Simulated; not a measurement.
## AlN (F-43m): Br_N, q = +1

Wanted: the geometry of Br_N at charge +1 in AlN (F-43m), and the states that it brings. We take a cell of 54 host atoms with 1 N taken out and 1 Br put in.

Calculated with an electronic-structure code; plane-wave PAW DFT, r2SCAN; relaxation and single points of a defect supercell at fixed charge in a uniform background.

### 1. Starting point

The cell holds 54 atoms: 27 Al, 26 N and 1 Br. Cell: a = 9.269 Å, b = 9.269 Å, c = 9.269 Å, α = 60.0°, β = 60.0°, γ = 60.0°. It derives from AlN (space group F-43m). Nearest the centre at fractional (0.417, 0.417, 0.417): Br28 at 0.00 Å, Al29 at 1.89 Å, Al45 at 1.89 Å, Al33 at 1.89 Å, Al27 at 1.89 Å, N30 at 3.09 Å, N24 at 3.09 Å, N12 at 3.09 Å. The cell carries charge +1.

Structure file:

```xyz
54
Lattice="0.0000 6.5542 6.5542 6.5542 0.0000 6.5542 6.5542 6.5542 0.0000" Properties=species:S:1:pos:R:3 pbc="T T T"
Al    0.0000    0.0000    0.0000
N     1.0924    1.0924    1.0924
Al    2.1847    2.1847    0.0000
N     3.2771    3.2771    1.0924
Al    4.3695    4.3695    0.0000
N     5.4618    5.4618    1.0924
Al    2.1847    0.0000    2.1847
N     3.2771    1.0924    3.2771
Al    4.3695    2.1847    2.1847
N     5.4618    3.2771    3.2771
Al    6.5542    4.3695    2.1847
N     7.6466    5.4618    3.2771
Al    4.3695    0.0000    4.3695
N     5.4618    1.0924    5.4618
Al    6.5542    2.1847    4.3695
N     7.6466    3.2771    5.4618
Al    8.7389    4.3695    4.3695
N     9.8313    5.4618    5.4618
Al    0.0000    2.1847    2.1847
N     1.0924    3.2771    3.2771
Al    2.1847    4.3695    2.1847
N     3.2771    5.4618    3.2771
Al    4.3695    6.5542    2.1847
N     5.4618    7.6466    3.2771
Al    2.1847    2.1847    4.3695
N     3.2771    3.2771    5.4618
Al    4.3695    4.3695    4.3695
Br    5.4618    5.4618    5.4618
Al    6.5542    6.5542    4.3695
N     7.6466    7.6466    5.4618
Al    4.3695    2.1847    6.5542
N     5.4618    3.2771    7.6466
Al    6.5542    4.3695    6.5542
N     7.6466    5.4618    7.6466
Al    8.7389    6.5542    6.5542
N     9.8313    7.6466    7.6466
Al    0.0000    4.3695    4.3695
N     1.0924    5.4618    5.4618
Al    2.1847    6.5542    4.3695
N     3.2771    7.6466    5.4618
Al    4.3695    8.7389    4.3695
N     5.4618    9.8313    5.4618
Al    2.1847    4.3695    6.5542
N     3.2771    5.4618    7.6466
Al    4.3695    6.5542    6.5542
N     5.4618    7.6466    7.6466
Al    6.5542    8.7389    6.5542
N     7.6466    9.8313    7.6466
Al    4.3695    4.3695    8.7389
N     5.4618    5.4618    9.8313
Al    6.5542    6.5542    8.7389
N     7.6466    7.6466    9.8313
Al    8.7389    8.7389    8.7389
N     9.8313    9.8313    9.8313
```

Known beforehand: the electronic dielectric constant, 4.64, and the static one, 8.51, computed on the host (DFPT, PBEsol, on the r2SCAN cell), and a cell off the functional's own equilibrium shifts the ionic part.

The cell's shortest repeat is 9.3 Å.

The total moment is held at 1 μB.

### 2. Relaxing the atoms, r2SCAN

Random displacements of about 0.05 Å break the site symmetry at the start, so that the relaxation can reach a distorted minimum if there is one. Forces are taken at one point at (¼, ¼, ¼). The cell holds 1 electron fewer than the neutral one, with a uniform background that keeps it neutral on the whole. The electron count is odd, so at least one spin is unpaired; this run locks the moment at 1 μB.

Input file qp1_M1.relax/input.yaml:

```yaml
crystal:
  lattice:
    - [0.0, 2.18472995, 2.18472995]
    - [2.18472995, 0.0, 2.18472995]
    - [2.18472995, 2.18472995, 0.0]
  atoms:
    - { symbol: Al, position: [0.0, 0.0, 0.0] }
    - { symbol: "N", position: [0.25, 0.25, 0.25] }
  supercell: [3, 3, 3]
  defects: [{ substitution: { at: 27, symbol: Br } }]
total_charge: 1
basis:
  ecutwfc: 500
  xc_grid: 2
hamiltonian:
  xc: r2scan
  pseudopotentials: { kind: paw, paw: { folder: soft_1 } }
kpoints:
  mp_grid: { grid: [1, 1, 1], shift: [0.25, 0.25, 0.25] }
magnetization:
  spin_polarized: true
  initial_magnetization: 1
  spin_locking: { lock_magnetization: hard }
scf:
  occupations: { method: fixed }
  max_iter: 60
output:
  forces: true
  charged_corrections: { epsilon: 4.64, static_epsilon: 8.51 }
relax:
  f_tol: 0.02
  max_steps: 80
  random_displacement: { amplitude: 0.05, seed: 6783 }
checkpoint:
  write: "../qp1_M1.relax.run"
  compress: false
  write_wavefunctions: true
  write_every: 100000
```

On the command line:

```
$ dft run input.yaml --threads 4 --pin off --max-ram 7536MiB --backend cpu --events-out ev --progress --plain --runs-dir out
```

Numbers of over 12 decimals in the logs are rounded to 6 here.

The program printed:

```text
[... repeated set-up lines and file paths are left out, and long positions are rounded to six places ...]
Warning: This run holds its total moment fixed (magnetization.spin_locking.lock_magnetization: hard) and mixes its density by anderson or broyden (scf.mixing.algorithm, typed or taken by auto). [...]
Engine: dft, aarch64-unknown-linux-gnu
Pseudopotentials: kind: paw
Pseudopotential: Al, paw, valence charge 3, recommended cutoff 500 eV (meta_gga), soft_1/Al.paw
Pseudopotential: N, paw, valence charge 5, recommended cutoff 500 eV (meta_gga), soft_1/N.paw
Pseudopotential: Br, paw, valence charge 7, recommended cutoff 500 eV (meta_gga), soft_1/Br.paw
Functional definition: r2SCAN
  parameter k0 = 0.174
  parameter k1 = 0.065
  parameter a1 = 4.9479
  exchange = r2scan_x(k0 = k0, k1 = k1, a1 = a1)
  correlation = r2scan_c
Crystal: 54 atoms, lattice volume = 563.102 Å³
Basis set: ecut = 500 eV, 14331 PW (Γ), exchange–correlation on 144×144×144 points (8 copies of the dense FFT grid, shifted against one another)
Bands: 163, of which v1, the nominal top of the filled ones, is band 109 counted from 1 (108 counted from 0)
Symmetry: 1 space group operations
k-points: 1
Non-local potential: Al, projectors of the file, l = 0: 2, l = 1: 2, l = 2: 1
Non-local potential: N, projectors of the file, l = 0: 2, l = 1: 2, l = 2: 1
Non-local potential: Br, projectors of the file, l = 0: 2, l = 1: 2, l = 2: 2
PAW form: soft (Blöchl's): semilocal exchange-correlation on the pseudo side does not see the compensation charge
PAW frozen core: Al, regenerated for the run's functional (the file was generated under x = pbe(κ = 0.804, μ = 0.219515), c = pbe(β = 0.066725))
PAW frozen core: N, regenerated for the run's functional (the file was generated under x = pbe(κ = 0.804, μ = 0.219515), c = pbe(β = 0.066725))
PAW frozen core: Br, regenerated for the run's functional (the file was generated under x = pbe(κ = 0.804, μ = 0.219515), c = pbe(β = 0.066725))
PAW one-centre angular grid: Al, 302 points (default); XC on 160 Gauss nodes
PAW one-centre angular grid: N, 302 points (default); XC on 160 Gauss nodes
PAW one-centre angular grid: Br, 302 points (default); XC on 160 Gauss nodes
Initial density: superposition of atomic densities (chi_scale 0.1, normalization cell, long waves kept (reshape's long-wave potential 0.01 eV rms))
Starting moments: Σ|m| = 1 μB on 54 of 54 sites
Initial wavefunctions: pseudopotential atomic-orbital guess
Functional: x = r2scan, c = r2scan; τ floored in thin density (d = 2e-4 eV/Å³)
SCF iter   1: F=—  HF=-27495.970279 eV  |F-HF|=—  |Δ(HF+E_count)|=         —  Δρ=7.14e-2 (↑7.09e-2 ↓7.14e-2)  dr2=1.50e2  dr2_τ=3.87e0  dr2_m=6.00e-3  M=1.000 μB ∫|m|=1.001 μB  β_m=1.20  ethr=3.10e-3  ⟨swp⟩=5.0  Hψ=1132  notcnv=0  defer=104
preconditioner: auto → Resta (q_TF=auto, 2.327 Å⁻¹)  ε∞=3.3  [insulator: Δε(μ)=0.130 eV  Ē_g=15.271 eV  n_scr=112 (ndim 8)  ℏωp=22.9 eV  f_vac=0.000  ε∞_Penn≈3.3]
spin=Collinear: Resta preconditioning applied to the charge; magnetization (m = ρ↑ − ρ↓) channel mixes plain (no charge-response kernel on spin).
SCF iter   2: F=—  HF=-27466.219378 eV  |F-HF|=—  |Δ(HF+E_count)|=    2.98e1  Δρ=3.60e-2 (↑3.57e-2 ↓3.60e-2)  dr2=3.78e1  dr2_τ=3.32e-1  dr2_m=3.12e-2  M=1.000 μB ∫|m|=1.077 μB  β_m=1.20  ethr=3.10e-3  ⟨swp⟩=3.0  Hψ=571  notcnv=0  defer=104  κ⁻¹=1.0e0(r=1)
SCF iter   3: F=—  HF=-27461.548980 eV  |F-HF|=—  |Δ(HF+E_count)|=    4.67e0  Δρ=1.84e-2 (↑1.82e-2 ↓1.84e-2)  dr2=4.85e0  dr2_τ=4.92e-2  dr2_m=1.16e-2  M=1.000 μB ∫|m|=1.204 μB  β_m=1.20  ethr=3.10e-3  ⟨swp⟩=3.0  Hψ=591  notcnv=0  defer=102  κ⁻¹=5.6e-2(r=2)
SCF iter   4: F=—  HF=-27462.011828 eV  |F-HF|=—  |Δ(HF+E_count)|=   4.63e-1  Δρ=1.23e-2 (↑1.23e-2 ↓1.22e-2)  dr2=1.69e0  dr2_τ=2.48e-2  dr2_m=2.04e-3  M=1.000 μB ∫|m|=1.114 μB  β_m=1.20  ethr=2.23e-3  ⟨swp⟩=2.0  Hψ=347  notcnv=0  defer=105  κ⁻¹=6.0e-3(r=3)
SCF iter   5: F=—  HF=-27462.147054 eV  |F-HF|=—  |Δ(HF+E_count)|=   1.35e-1  Δρ=1.68e-3 (↑1.64e-3 ↓1.68e-3)  dr2=3.26e-2  dr2_τ=7.06e-4  dr2_m=3.13e-3  M=1.000 μB ∫|m|=1.113 μB  β_m=1.20  ethr=7.81e-4  ⟨swp⟩=2.5  Hψ=240  notcnv=0  defer=105  κ⁻¹=5.6e-4(r=4)
SCF iter   6: F=—  HF=-27462.164607 eV  |F-HF|=—  |Δ(HF+E_count)|=   1.76e-2  Δρ=1.04e-3 (↑1.04e-3 ↓9.89e-4)  dr2=1.34e-2  dr2_τ=2.27e-4  dr2_m=8.41e-5  M=1.000 μB ∫|m|=1.112 μB  β_m=1.20  ethr=1.50e-5  ⟨swp⟩=3.0  Hψ=459  notcnv=0  defer=105  κ⁻¹=7.0e-5(r=5)
SCF iter   7: F=—  HF=-27462.166096 eV  |F-HF|=—  |Δ(HF+E_count)|=   1.49e-3  Δρ=5.53e-4 (↑5.53e-4 ↓5.28e-4)  dr2=4.70e-3  dr2_τ=4.96e-5  dr2_m=4.06e-5  M=1.000 μB ∫|m|=1.115 μB  β_m=1.20  ethr=6.16e-6  ⟨swp⟩=3.0  Hψ=459  notcnv=0  defer=105  κ⁻¹=1.8e-5(r=6)
SCF iter   8: F=—  HF=-27462.166936 eV  |F-HF|=—  |Δ(HF+E_count)|=   8.40e-4  Δρ=2.08e-4 (↑1.81e-4 ↓2.08e-4)  dr2=1.03e-3  dr2_τ=3.47e-6  dr2_m=5.18e-6  M=1.000 μB ∫|m|=1.113 μB  β_m=1.20  ethr=2.17e-6  ⟨swp⟩=2.0  Hψ=547  notcnv=0  defer=105  κ⁻¹=3.7e-6(r=7)
SCF iter   9: F=—  HF=-27462.167043 eV  |F-HF|=—  |Δ(HF+E_count)|=   1.07e-4  Δρ=1.04e-4 (↑7.57e-5 ↓1.04e-4)  dr2=1.10e-4  dr2_τ=1.76e-6  dr2_m=7.72e-6  M=1.000 μB ∫|m|=1.113 μB  β_m=1.20  ethr=4.74e-7  ⟨swp⟩=2.0  Hψ=455  notcnv=0  defer=105  κ⁻¹=1.6e-6(r=8)
SCF iter  10: F=—  HF=-27462.167130 eV  |F-HF|=—  |Δ(HF+E_count)|=   8.68e-5  Δρ=7.20e-5 (↑7.20e-5 ↓4.08e-5)  dr2=5.92e-5  dr2_τ=4.64e-7  dr2_m=5.81e-6  M=1.000 μB ∫|m|=1.112 μB  β_m=1.20  ethr=5.05e-8  ⟨swp⟩=3.0  Hψ=455  notcnv=0  defer=105  κ⁻¹=7.8e-7(r=8)
SCF iter  11: F=—  HF=-27462.167150 eV  |F-HF|=—  |Δ(HF+E_count)|=   2.07e-5  Δρ=6.41e-5 (↑6.41e-5 ↓3.36e-5)  dr2=5.26e-5  dr2_τ=2.86e-7  dr2_m=3.72e-6  M=1.000 μB ∫|m|=1.112 μB  β_m=1.20  ethr=2.73e-8  ⟨swp⟩=2.5  Hψ=413  notcnv=0  defer=105  κ⁻¹=5.5e-7(r=8)
SCF iter  12: F=—  HF=-27462.167167 eV  |F-HF|=—  |Δ(HF+E_count)|=   1.72e-5  Δρ=4.38e-5 (↑4.38e-5 ↓2.73e-5)  dr2=2.78e-5  dr2_τ=1.61e-7  dr2_m=1.26e-6  M=1.000 μB ∫|m|=1.112 μB  β_m=1.20  ethr=2.42e-8  ⟨swp⟩=3.0  Hψ=488  notcnv=0  defer=105  κ⁻¹=6.0e-7(r=8)
SCF iter  13: F=—  HF=-27462.167172 eV  |F-HF|=—  |Δ(HF+E_count)|=   4.66e-6  Δρ=1.49e-5 (↑1.49e-5 ↓1.48e-5)  dr2=3.47e-6  dr2_τ=4.78e-8  dr2_m=1.07e-7  M=1.000 μB ∫|m|=1.111 μB  β_m=1.20  ethr=4.61e-9  ⟨swp⟩=2.5  Hψ=1146  notcnv=0  κ⁻¹=2.5e-5(r=8)
SCF iter  14: F=—  HF=-27462.167172 eV  |F-HF|=—  |Δ(HF+E_count)|=   3.91e-7  Δρ=8.95e-6 (↑8.95e-6 ↓7.30e-6)  dr2=9.03e-7  dr2_τ=1.46e-8  dr2_m=6.57e-8  M=1.000 μB ∫|m|=1.111 μB  β_m=1.20  ethr=1.60e-9  ⟨swp⟩=3.5  Hψ=691  notcnv=0  κ⁻¹=5.6e-5(r=8)
[...]
SCF iter   1: F=—  HF=-27476.032529 eV  |F-HF|=—  |Δ(HF+E_count)|=         —  Δρ=7.94e-5 (↑7.94e-5 ↓7.93e-5)  dr2=1.46e-4  dr2_τ=1.19e-4  dr2_m=3.56e-7  M=1.000 μB ∫|m|=1.094 μB  β_m=1.20  ethr=5.95e-7  ⟨swp⟩=4.0  Hψ=647  notcnv=0  defer=105
SCF iter   2: F=—  HF=-27476.032503 eV  |F-HF|=—  |Δ(HF+E_count)|=   2.65e-5  Δρ=5.92e-5 (↑5.91e-5 ↓5.92e-5)  dr2=7.94e-5  dr2_τ=2.84e-7  dr2_m=1.48e-8  M=1.000 μB ∫|m|=1.094 μB  β_m=1.20  ethr=6.73e-8  ⟨swp⟩=1.5  Hψ=343  notcnv=0  defer=93  κ⁻¹=1.0e0(r=1)
SCF iter   3: F=—  HF=-27476.032254 eV  |F-HF|=—  |Δ(HF+E_count)|=   2.49e-4  Δρ=2.76e-5 (↑2.76e-5 ↓2.76e-5)  dr2=1.53e-5  dr2_τ=9.59e-8  dr2_m=9.33e-9  M=1.000 μB ∫|m|=1.094 μB  β_m=1.20  ethr=3.66e-8  ⟨swp⟩=2.5  Hψ=412  notcnv=0  defer=93  κ⁻¹=1.9e-1(r=2)
SCF iter   4: F=—  HF=-27476.032253 eV  |F-HF|=—  |Δ(HF+E_count)|=   4.70e-7  Δρ=1.08e-5 (↑1.07e-5 ↓1.08e-5)  dr2=1.69e-6  dr2_τ=1.77e-8  dr2_m=2.70e-9  M=1.000 μB ∫|m|=1.094 μB  β_m=1.20  ethr=7.04e-9  ⟨swp⟩=2.0  Hψ=411  notcnv=0  defer=93  κ⁻¹=5.0e-3(r=3)
SCF iter   5: F=—  HF=-27476.032253 eV  |F-HF|=—  |Δ(HF+E_count)|=   3.60e-7  Δρ=4.60e-6 (↑4.60e-6 ↓4.49e-6)  dr2=2.70e-7  dr2_τ=2.71e-9  dr2_m=9.37e-10  M=1.000 μB ∫|m|=1.094 μB  β_m=1.20  ethr=7.77e-10  ⟨swp⟩=2.0  Hψ=390  notcnv=0  defer=93  κ⁻¹=3.8e-4(r=4)
SCF iter   6: F=—  HF=-27476.032254 eV  |F-HF|=—  |Δ(HF+E_count)|=   7.42e-8  Δρ=1.60e-6 (↑1.50e-6 ↓1.60e-6)  dr2=3.04e-8  dr2_τ=3.78e-10  dr2_m=8.85e-10  M=1.000 μB ∫|m|=1.094 μB  β_m=1.20  ethr=4.61e-11  ⟨swp⟩=3.5  Hψ=769  notcnv=0  κ⁻¹=1.3e-4(r=5)
SCF iter   7: F=-27476.032254 eV  HF=-27476.032254 eV  |F-HF|=4.03e-9  |Δ(HF+E_count)|=   2.25e-8  Δρ=6.09e-7 (↑6.09e-7 ↓6.08e-7)  dr2=4.21e-9  dr2_τ=6.91e-11  dr2_m=6.47e-11  M=1.000 μB ∫|m|=1.094 μB  ethr=1.40e-11  ⟨swp⟩=2.5  Hψ=552  notcnv=0
SCF 13 converged in 7 iterations: F = -27476.032254 eV  dr2 = 4.21e-9
relax step  13: F+E_penalty+E_count = -27476.03225356 eV  Δ(F+E_penalty+E_count) = -2.981e-4 eV  max|allowed force component| = 4.271e-3 eV/Å  Δτ_max = 0.0030 Å  (7 SCF iters, accepted)
NSCF: frozen V_eff on 1 k-points
the band table was solved once a step of the walk had ended and its energy, with any forces and stress, was formed, with the checks that follow a solve (1871 applications of the Hamiltonian). They found nothing against the state; [...]
iter 1 solved again at ethr=1.93e-12 eV; its pass at ethr=3.10e-3 eV (dr2=4.19e-9 eV) is discarded
SCF iter   1: F=—  HF=-27476.032254 eV  |F-HF|=—  |Δ(HF+E_count)|=         —  Δρ=6.08e-7 (↑6.08e-7 ↓6.07e-7)  dr2=4.18e-9  dr2_τ=6.92e-11  dr2_m=6.46e-11  M=1.000 μB ∫|m|=1.094 μB  β_m=1.20  ethr=1.93e-12  ⟨swp⟩=2.0  Hψ=1118  notcnv=0
SCF iter   2: F=-27476.032254 eV  HF=-27476.032254 eV  |F-HF|=2.47e-9  |Δ(HF+E_count)|=   2.25e-9  Δρ=4.46e-7 (↑4.44e-7 ↓4.46e-7)  dr2=2.23e-9  dr2_τ=3.25e-11  dr2_m=3.15e-12  M=1.000 μB ∫|m|=1.094 μB  ethr=1.93e-12  ⟨swp⟩=2.5  Hψ=549  notcnv=0
SCF 14 converged in 2 iterations: F = -27476.032254 eV  dr2 = 2.23e-9
NSCF: frozen V_eff on 1 k-points
the band table was solved once a step of the walk had ended and its energy, with any forces and stress, was formed, with the checks that follow a solve (1254 applications of the Hamiltonian). They found nothing against the state; [...]
SCF converged after 2 iterations
Stability not checked: this state was not tested for a lower state beside it, because the mixer in use, unlike msr1, does not test its closes by its own steps (another_mixer; see scf.mixing.algorithm and scf.lower_state_search)
Magnetization: 1.0000 μB (109.0000 up, 108.0000 down)
Absolute magnetization: 1.0987 μB (∫|ρ↑−ρ↓|, with the PAW one-centre terms)
Spin contamination: 0.0039 ħ² per cell (⟨S²⟩ above its minimum at these occupations)
Per-site moments (μB) at R_I (Å): [(0.00116344, 0.775944), (0.031513, 0.767433), (0.0020891, 0.767433), [... 51 left out ...]
Free energy (F): -27476.032254 eV
Harris-Foulkes:  -27476.032254 eV  (|F-HF|=2.47e-9)
Internal energy: -27476.032254 eV  (E = F + TS)
E sigma→0 (E₀):  -27476.032254 eV
Fermi energy:    10.266392 (↑ 10.266392, ↓ 7.001195) eV
--- Per-component energies (eV) ---
  E_band       = 364.010048
  E_kinetic    = 4282.838140
  E_local      = -5565.450838  (includes V_loc(G=0)·N_el)
  E_nonlocal   = 1196.614347
  E_hartree    = 2073.780711
  E_xc         = -2724.582504
  E_vxc        = -3217.037782  (∫ρ·V_xc dr)
  E_paw        = -18543.692472  (= ΣΔE_a)
  E_vpaw       = -650.290262  (= ΣTr[D̂ρ^β])
  E_aug_tail   = -0.000177  (compensation charges beyond the density's cutoff)
  E_vtau       = 169.775230  (kinetic-family band-sum trace: ∫τ·v_τ [+ j·A + Jᵃ·Aᵃ] dr)
  E_ewald      = -8192.989664
  E_core_change = -2.549797  (= ΣΔE_core)
  E_smearing   = -0.000000  (= −TS)
  E_closure    = 0.000000  (closes the sum)
  E_deformation_potential = 17.494383  (in the stress; not in F)
  Σ components = -27476.032254   (vs F -27476.032254, Δ=0.00e0)
--- Forces (eV/Å), atoms counted from 1 ---
  atom   1  Al     0.00019943     0.00031625     0.00034939
  atom   2  N      0.00021470     0.00145441     0.00033759
  [... 9 atoms left out ...]
  atom  12  N      0.00059835     0.00364815    -0.00163092
  [... 3 atoms left out ...]
  atom  16  N      0.00039281     0.00166459    -0.00093736
  [... 10 atoms left out ...]
  atom  27  Al    -0.00108061    -0.00165775    -0.00076697
  atom  28  Br     0.00133201     0.00135112     0.00032280
  atom  29  Al    -0.00332341    -0.00287798     0.00323827
  atom  30  N      0.00209672     0.00121784    -0.00358701
  [... 2 atoms left out ...]
  atom  33  Al    -0.00036278    -0.00404143     0.00130960
  atom  34  N      0.00051060     0.00049063    -0.00045666
  [... 10 atoms left out ...]
  atom  45  Al    -0.00348975    -0.00013206     0.00116431
  atom  46  N      0.00088189     0.00026781    -0.00016424
  [... 8 atoms left out ...]
  max |Σ_I F_I| component: 1.36e-2 eV/Å
--- Charged-cell corrections in eV (Makov–Payne, q = +1.000 e, ε = 8.510) ---
  F (periodic)     = -27476.032254  (uncorrected; the corrections below are reported, never added to it)
  E_corr1          = +0.295917  (monopole, q²α_M/2εL)
  F Makov-Payne    = -27475.736337  (F + E_corr1; no measured alignment; for a localised charge, not one spread in a band: unchecked)
  no potential alignment in this run, which stands beside a crystal: run the host's input off dft write-host-input, and read the two finished runs by dft place-levels (neither reads a slab, a wire or a sheet, whose cell leaves a vacuum)
--- Band table (eV) ---
  k-point 0 ↑: bands = ["-10.2400", "-8.5326", "-7.9100", "-7.6365", [... 155 left out ...] "18.4274", "18.6864", "18.7550", "18.8421"]
  k-point 0 ↓: bands = ["-10.2371", "-8.5122", "-7.8906", "-7.6255", [... 155 left out ...] "18.4473", "18.7843", "18.8266", "18.8606"]
--- Relaxed structure (13 steps of the walk, 10 accepted, 0 SCFs on fresh bases) ---
  F+E_penalty+E_count = -27476.03225356 eV   max|allowed force component| = 4.271e-3 eV/Å
  atoms:
    - { symbol: Al, position: [-0.000575, -0.001453, 0.001250] }
    - { symbol: N, position: [0.079286, 0.078380, 0.090028] }
    [... 9 atoms left out ...]
    - { symbol: N, position: [0.076784, 0.420964, 0.748689] }
    [... 3 atoms left out ...]
    - { symbol: N, position: [0.081134, 0.751885, 0.417189] }
    [... 10 atoms left out ...]
    - { symbol: Al, position: [0.316684, 0.315767, 0.312797] }
    - { symbol: Br, position: [0.414459, 0.413497, 0.423985] }
    - { symbol: Al, position: [0.309306, 0.308394, 0.740238] }
    - { symbol: N, position: [0.421667, 0.420743, 0.748359] }
    [... 2 atoms left out ...]
    - { symbol: Al, position: [0.317241, 0.719677, 0.313371] }
    - { symbol: N, position: [0.417655, 0.751900, 0.417542] }
    [... 10 atoms left out ...]
    - { symbol: Al, position: [0.720646, 0.316318, 0.313329] }
    - { symbol: N, position: [0.752832, 0.416729, 0.417528] }
    [... 8 atoms left out ...]
```

Elapsed: 4.7 min, on 4 threads of Arm Neoverse V1, shared host; peak memory 1.8 GiB.

The steps of the relaxation:

| step | energy less that of the first step (eV) | largest force component (eV/Å) |
| --- | --- | --- |
| 1 | 0.0000 | 11.6960 |
| 2 | -9.1364 | 4.8911 |
| 3 | -11.6842 | 2.6013 |
| 4 | -13.1857 | 1.2627 |
| 5 | -12.9070 | 2.2463 |
| 6 | -13.6233 | 0.3335 |
| 7 | -13.6707 | 0.5048 |
| 8 | -13.2325 | 2.1146 |
| 9 | -13.8340 | 0.2768 |
| 10 | -13.7747 | 0.7013 |
| 11 | -13.8637 | 0.0973 |
| 12 | -13.8648 | 0.0446 |
| 13 | -13.8651 | 0.0043 |

Relaxation steps 5, 8, 10 were tried and not accepted.

The atoms that moved most (Å, from the sites as typed, ahead of the random displacement, the mean shift of all atoms taken out):

| atom | dx | dy | dz | length |
| --- | --- | --- | --- | --- |
| Al29 | 0.319 | 0.319 | -0.320 | 0.553 |
| Al27 | -0.249 | -0.249 | -0.223 | 0.417 |
| Al45 | -0.242 | 0.217 | 0.243 | 0.406 |
| Al33 | 0.217 | -0.242 | 0.243 | 0.406 |
| Al25 | -0.049 | -0.049 | -0.053 | 0.087 |
| Al7 | -0.046 | 0.045 | 0.043 | 0.078 |
| Al19 | 0.045 | -0.046 | 0.043 | 0.078 |
| N30 | 0.016 | 0.016 | 0.061 | 0.065 |

The largest force component ends at 0.0043 eV/Å, within the tolerance of 0.02 eV/Å. The energy fell by 13.87 eV, counted from the randomly displaced start.

Neighbours of Br28 at the end:

| atom | distance (Å) |
| --- | --- |
| Al33 | 2.318 |
| Al45 | 2.318 |
| Al27 | 2.322 |
| Al29 | 2.393 |
| N24 | 3.071 |
| N12 | 3.071 |
| N30 | 3.075 |
| N22 | 3.107 |
| N10 | 3.108 |
| N40 | 3.113 |
| N16 | 3.113 |
| N46 | 3.122 |
| N34 | 3.122 |

(Part 1 of 2 ends here.)

[Logs are printed without paths, hosts, clocks, repeated set-up lines and the standing remarks that a program may print on its own settings, such as how far it seeks lower states.]

[Hosts, paths, dates, database ids (printed as entryN), source tags and the programs' standing remarks are cut or masked in the printed files.]

[A defect's name tells the site on which it was built; relaxed atoms can leave that site.]

[For some hosts the program warned that the k-mesh of the response run may be too coarse for force constants and the static dielectric constant; such warnings are not shown here.]
